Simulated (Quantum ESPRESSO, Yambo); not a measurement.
# A GW chain in Yambo: MgF2 (Sellaite), part 2 of 3

Wanted: ground state, empty states, screening and self-energy for MgF2 (Sellaite).

Quantum ESPRESSO 7.5 and Yambo 5.3.0; PBE and many-body steps on it, plane waves. Known limits of the many-body steps: not at the basis limit; coarse k mesh.

So far. Step 2 (Ground state): The gap is direct, at Γ. Step 3 (Bands along the symmetry lines): The gap is 7.151 eV, as in the run before at this level.

## 4. Empty states on the mesh, 4×4×4 mesh, 296 bands

Level of this step: DFT, PBE, plane waves, norm-conserving pseudopotentials (Quantum ESPRESSO).

The sums over transitions need many empty states on a uniform mesh; this step solves for them.

pw.in

```
&control
  calculation = 'nscf'
  prefix = 'x'
  outdir = 'o'
  pseudo_dir = 'pseudo'
/
&system
  ibrav = 0
  nat = 6
  ntyp = 2
  ecutwfc = 76.0
  nbnd = 296
  force_symmorphic = .true.
/
&electrons
  conv_thr = 1e-9
  electron_maxstep = 80
  diago_full_acc = .true.
  diago_thr_init = 5e-6
/
ATOMIC_SPECIES
  Mg 24.305 Mg.upf
  F 18.998 F.upf
CELL_PARAMETERS angstrom
  4.6250000000 0.0000000000 0.0000000000
  0.0000000000 4.6250000000 0.0000000000
  0.0000000000 0.0000000000 3.0520000000
ATOMIC_POSITIONS crystal
  Mg 0.0000000000 0.0000000000 0.0000000000
  Mg 0.5000000000 0.5000000000 0.5000000000
  F 0.3030000000 0.3030000000 0.0000000000
  F 0.1970000000 0.8030000000 0.5000000000
  F 0.6970000000 0.6970000000 0.0000000000
  F 0.8030000000 0.1970000000 0.5000000000
K_POINTS automatic
  4 4 4 0 0 0
```

On the command line:

```bash
$ OMP_NUM_THREADS=1 mpirun -n 4 pw.x -nk 4 -in pw.in > pw.out
```

The log of the run:

```text
[banner, memory and clock lines left out]
Program PWSCF v.7.5 starts

     Atomic positions and unit cell read from directory:
     o/x.save/

     Message from routine setup:
     using ibrav=0 with symmetry is DISCOURAGED, use correct ibrav instead

     G-vector sticks info

     bravais-lattice index     =            0
     lattice parameter (alat)  =       8.7400  a.u.
     unit-cell volume          =     440.5595 (a.u.)^3
     number of atoms/cell      =            6
     number of atomic types    =            2
     number of electrons       =        48.00
     number of Kohn-Sham states=          296
     kinetic-energy cutoff     =      76.0000  Ry
     charge density cutoff     =     304.0000  Ry
     Exchange-correlation= PBE
                           (   1   4   3   4   0   0   0)

     celldm(1)=   8.739983  celldm(2)=   0.000000  celldm(3)=   0.000000
     celldm(4)=   0.000000  celldm(5)=   0.000000  celldm(6)=   0.000000

     crystal axes: (cart. coord. in units of alat)
               a(1) = (   1.000000   0.000000   0.000000 )
               a(2) = (   0.000000   1.000000   0.000000 )
               a(3) = (   0.000000   0.000000   0.659892 )

     reciprocal axes: (cart. coord. in units 2 pi/alat)
               b(1) = (  1.000000  0.000000  0.000000 )
               b(2) = (  0.000000  1.000000  0.000000 )
               b(3) = (  0.000000  0.000000  1.515400 )
     Pseudo is Norm-conserving, Zval = 10.0
     Generated using ONCVPSP code by D. R. Hamann
     Using radial grid of 1510 points,  4 beta functions with:
     Pseudo is Norm-conserving + core correction, Zval =  7.0
     Generated using ONCVPSP code by D. R. Hamann
     Using radial grid of  832 points,  5 beta functions with:
     Mg               10.00    24.30500     Mg( 1.00)
     F                 7.00    18.99800     F ( 1.00)

      8 Sym. Ops., with inversion, found

   Cartesian axes

     site n.     atom                  positions (alat units)
         1        Mg     tau(   1) = (   0.0000000   0.0000000   0.0000000  )
         2        Mg     tau(   2) = (   0.5000000   0.5000000   0.3299459  )
         3        F      tau(   3) = (   0.3030000   0.3030000   0.0000000  )
         4        F      tau(   4) = (   0.1970000   0.8030000   0.3299459  )
         5        F      tau(   5) = (   0.6970000   0.6970000   0.0000000  )
         6        F      tau(   6) = (   0.8030000   0.1970000   0.3299459  )

     number of k points=    21
                       cart. coord. in units 2pi/alat
        k(    1) = (   0.0000000   0.0000000   0.0000000), wk =   0.0312500
        k(    2) = (   0.0000000   0.0000000   0.3788499), wk =   0.0625000
        k(    3) = (   0.0000000   0.0000000  -0.7576999), wk =   0.0312500
[...]
[... 9 further rows ...]
        k(   20) = (  -0.2500000   0.2500000  -0.3788499), wk =   0.1250000
        k(   21) = (  -0.2500000   0.2500000   0.7576999), wk =   0.0625000

     Dense  grid:    39381 G-vectors     FFT dimensions: (  50,  50,  36)

     The potential is recalculated from file :
     o/x.save/charge-density

     Starting wfcs are   26 randomized atomic wfcs +  270 random wfcs

     Band Structure Calculation

     End of band structure calculation

          k = 0.0000 0.0000 0.0000 (  4905 PWs)   bands (ev):

   -68.4821 -68.4812 -35.2777 -35.2777 -35.2486 -35.2486 -35.2454 -35.2423
   -18.2507 -17.4240 -17.4240 -17.3593  -1.6461  -0.0639   0.3304   0.3304
     0.5147   0.5439   1.1878   1.1878   1.6752   2.0851   2.0851   2.4127
[...]
[... 25 further rows ...]
[...]
k = 0.0000 0.0000 0.3788 (  4904 PWs)   bands (ev):

[...]
[... 25 further rows ...]
[...]
k = 0.0000 0.0000-0.7577 (  4944 PWs)   bands (ev):

[...]
[... 25 further rows ...]
   141.4233 141.4233 141.5998 141.5998 142.2993 142.2993 143.8337 143.8337
   144.2195 144.2195 144.5381 144.5381 145.2051 145.2051 146.7279 146.7279

          k = 0.0000 0.2500 0.0000 (  4916 PWs)   bands (ev):

     [... further k-points ...]

     highest occupied, lowest unoccupied level (ev):     2.4127    9.5641

     XML data file, pseudopotentials, collected wavefunctions
```

Elapsed: 1.7 min, on 4 MPI ranks of Arm Neoverse V1, shared host; peak memory 0.72 GiB; 6.7 min of CPU time.

Numbers from this step:

| Quantity | Value |
| --- | --- |
| gap | 7.151 eV |
| k of the valence top | 0, 0, 0 |
| k of the conduction bottom | 0, 0, 0 |
| least direct gap | 7.151 eV |
| k points computed | 21 |
| lowest point of the top converged band, above the valence top | 143.5006 eV |

On this mesh the gap is 7.151 eV.

## 5. Conversion and set-up

This step: Yambo 5.3.0; conversion and set-up on PBE, plane waves, norm-conserving pseudopotentials.

The states are converted to the many-body program's format and the q mesh is built.

On the command line:

```bash
$ (cd o/x.save; p2y > p2y.log; mv SAVE ../..); yambo > setup.log
```

The log of the run:

```text
 Yambo, version 5.3.0

 [02] CORE Variables Setup
 =========================

  [02.01] Unit cells
  ==================

  Cell kind             :  Unknown
  Atoms in the cell     :  Mg  F
  number of Mg atoms    :  2
  number of F  atoms    :   4

  List of atomic masses
  Mass of Mg    :  24.30500
  Mass of F     :  18.99800

  List of atomic coordinates    : [cc]
  Mg1       :  0.000000  0.000000  0.000000  order 1
  Mg2       :  4.369992  4.369992  2.883722  order 2
  F1       :  2.648215  2.648215  0.000000  order 3
  F2       :  1.721777  7.018207  2.883722  order 4
  F3       :  6.091768  6.091768  0.000000  order 5
  F4       :  7.018207  1.721777  2.883722  order 6

  Alat factors          :  8.739983  8.739983  5.767444 [a.u.]
  Direct lattice volume :  440.5595 [a.u.]
  Direct lattice vectors:  A[ 1 ]  A[ 2 ]  A[ 3 ]
   A[ 1 ]:  1.000000  0.000000  0.000000  [iru]
   8.739983  0.000000  0.000000  [cc]
   A[ 2 ]:  0.000000  1.000000  0.000000  [iru]
   0.000000  8.739983  0.000000  [cc]
   A[ 3 ]:  0.000000  0.000000  1.000000  [iru]
   0.000000  0.000000  5.767444  [cc]

  Recip. lattice volume :  0.563034 [a.u.]
  Recip. lattice vectors:  B[ 1 ]  B[ 2 ]  B[ 3 ]
   B[ 1 ]:  1.000000  0.000000  0.000000  [iku]
   0.718901  0.000000  0.000000  [cc]
   B[ 2 ]:  0.000000  1.000000  0.000000  [iku]
   0.000000  0.718901  0.000000  [cc]
   B[ 3 ]:  0.000000  0.000000  1.000000  [iku]
   0.000000  0.000000  1.089423  [cc]

  [02.02] Symmetries
  ==================

  Inversion symmetry    : yes
  Spatial inversion     : yes
  Inversion index       :   5
  K-space Time-reversal : no
  Magnetic symmetries   : no
  Group table correct   : yes
  Symmetries units      :  [cc]

   [S 1]:  1.000000  0.000000  0.000000  0.000000  1.000000  0.000000  0.000000  0.000000  1.000000
   [S 2]: -1.000000  0.000000  0.000000  0.000000 -1.000000  0.000000  0.000000  0.000000  1.000000
   [S 3]:  0.000000  1.000000  0.000000  1.000000  0.000000  0.000000  0.000000  0.000000 -1.000000
[...]
[S 7]:  0.000000 -1.000000  0.000000 -1.000000  0.000000  0.000000  0.000000  0.000000  1.000000
   [S 8]:  0.000000  1.000000  0.000000  1.000000  0.000000  0.000000  0.000000  0.000000  1.000000

  [02.03] Reciprocal space
  ========================

  nG shells         :  2362
  nG charge         :   39381
  nG WFs            :   6217
  nC WFs            :   4960
  G-vecs. in first 80 shells:  [ Number ]
     1    5    9   11   19   23   31   39   47
    63   67   71   73   81   89   97  105  113
   129  137  145  161  177  181  189  197  201
[...]
721   729   737   745   761   777   793   809
  ...
  Shell energy in first 80 shells:  [ mHa ]
[...]
8700.11      8785.92      8833.92      8862.53      9092.33      9302.74      9379.35      9475.34      9494.74
[...]
K [14]         [rlu]:  0.250000 -0.500000  0.250000
         WF components:   4926
  [... 6 further k-points ...]
  K [21]         [rlu]: -0.250000  0.250000  0.500000
         WF components:   4942

  [02.05] Energies & Occupations
  ==============================

  [X] === General ===
  [X] Electronic Temperature                        :  0.000000  0.000000 [eV K]
  [X] Bosonic    Temperature                        :  0.000000  0.000000 [eV K]
  [X] Finite Temperature mode                       : no
  [X] El. density                                   :  0.73525E+24 [cm-3]
  [X] Fermi Level                                   :  2.412668 [eV]

  [X] === Gaps and Widths ===
  [X] Conduction Band Min                           :  7.151464 [eV]
  [X] Valence Band Max                              :  0.000000 [eV]
  [X] Filled Bands                                  :  24
  [X] Empty Bands                                   :   25  296
  [X] Direct Gap                                    :  7.151464 [eV]
  [X] Direct Gap localized at k                     :  1
  [X] Indirect Gap                                  :  7.151464 [eV]
  [X] Indirect Gap between kpts                     :  1  1
  [X] Last valence band width                       :  0.845480 [eV]
  [X] 1st conduction band width                     :  6.210616 [eV]

  E @ K [ 1]:  [eV]
  -70.89477 -70.89383 -37.69037 -37.69036 -37.66130 -37.66130 -37.65808 -37.65499
[...]
occ @ K [ 1]
[...]
E @ K [ 2]:  [eV]
[...]
occ @ K [ 2]
[...]
E @ K [ 3]:  [eV]
[...]
occ @ K [ 3]
[...]
E @ K [ 8]:  [eV]
[...]
occ @ K [ 8]
[...]
E @ K [ 9]:  [eV]
[...]
occ @ K [ 9]
[...]
E @ K [10]:  [eV]
[...]
occ @ K [10]
[...]
E @ K [11]:  [eV]
[...]
occ @ K [11]
[...]
E @ K [12]:  [eV]
[...]
occ @ K [12]
[...]
E @ K [13]:  [eV]
[...]
occ @ K [13]
[...]
E @ K [14]:  [eV]
[...]
occ @ K [14]
[...]
[... 6 further k-points ...]
  E @ K [21]:  [eV]
[...]
occ @ K [21]
[...]
0.000000  0.000000  0.000000  0.000000  0.000000  0.000000  0.000000  0.000000
   0.000000  0.000000  0.000000  0.000000  0.000000  0.000000  0.000000  0.000000

 [03] Transferred momenta grid and indexing
 ==========================================

 IBZ Q-points                                      :  21
 BZ  Q-points                                      :   64

 K/Q-points units:
 rlu = crystal or reduced units; cc = cartesian coordinates; iku = interal k-units

 Q [ 1]         [rlu]:  0.000000  0.000000  0.000000
 Q [ 2]         [rlu]:  0.000000  0.000000  0.250000
 Q [ 3]         [rlu]:  0.000000  0.000000 -0.500000
[...]
Q [ 8]         [rlu]:  0.000000 -0.500000  0.250000
 Q [ 9]         [rlu]:  0.000000 -0.500000 -0.500000
 Q [10]         [rlu]:  0.250000  0.250000  0.000000
     [... 9 further rows ...]
 Q [20]         [rlu]: -0.250000  0.250000 -0.250000
 Q [21]         [rlu]: -0.250000  0.250000  0.500000

  [03.01] X indexes
  =================

   [03.01.01] Sigma indexes
   ========================

 [06] Game Over & Game summary
```

[end of part 2 of 3]

[Paths, hosts, dates, memory and timing lines, banners, echoed tables and standing remarks are left out of the program output.]

[Logs are printed without paths, hosts, clocks, repeated set-up lines and the standing remarks that a program may print on its own settings, such as how far it seeks lower states.]

[Runs of the session that timed out or met a known fault of the program may be left out.]

[Hosts, paths, dates, database ids (printed as entryN), source tags and the programs' standing remarks are cut or masked in the printed files.]
